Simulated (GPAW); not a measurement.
Planning a run of GPAW 26.7.0 on AgCl (Chlorargyrite). The input:

```python
import json
import numpy as np
from gpaw.mpi import world
from gpaw.response.g0w0 import G0W0

gw = G0W0('full.gpw',
    filename='gw',
    kpts=[0, 15],
    bands=(10, 14),
    ecut=75,
    nbands=60,
    integrate_gamma='WS',
    ppa=True)
gw.calculate()
res = {mode: {k: v for k, v in r.items() if k != 'sigma_eskwn'}
       for mode, r in gw.all_results.items()}

if world.rank == 0:
    with open('result.json', 'w') as f:
        json.dump(res, f, default=lambda x: x.tolist())
```

The database entry behind the starting cell differs from later determinations by our own check (an axis about 1.4 % short against later determinations), so it need not match the best structure at ambient conditions.

```sh
mpirun -n 4 gpaw python run.py
```

The stored states that it reads are on a 6×6×6 mesh. It takes space group Fm-3m (No. 225, cubic). The conventional cell has a = 5.470 Å, b = 5.470 Å, c = 5.470 Å, α = 90.00°, β = 90.00°, γ = 90.00°. Ag has 6 Cl at 2.74 Å nearest. Nearest to Cl lie 6 Ag at 2.74 Å. Farther neighbours and most contacts between anions are not listed.

**Question.** How long will it take on 4 MPI ranks of Arm Neoverse V1, shared host, and how much memory?

It took 33 s; on shared hardware allow 17 s to 66 s. Peak host memory was 1.4 GiB.

The screening grows as filled bands × empty bands × pairs of k points, times the square of the screening basis for the matrix.

[Paths, hosts, dates, memory and timing lines, banners, echoed tables and standing remarks are left out of the program output.]

[Logs are printed without paths, hosts, clocks, repeated set-up lines and the standing remarks that a program may print on its own settings, such as how far it seeks lower states.]

[Runs of the session that timed out or met a known fault of the program may be left out.]

[Hosts, paths, dates, database ids (printed as entryN), source tags and the programs' standing remarks are cut or masked in the printed files.]
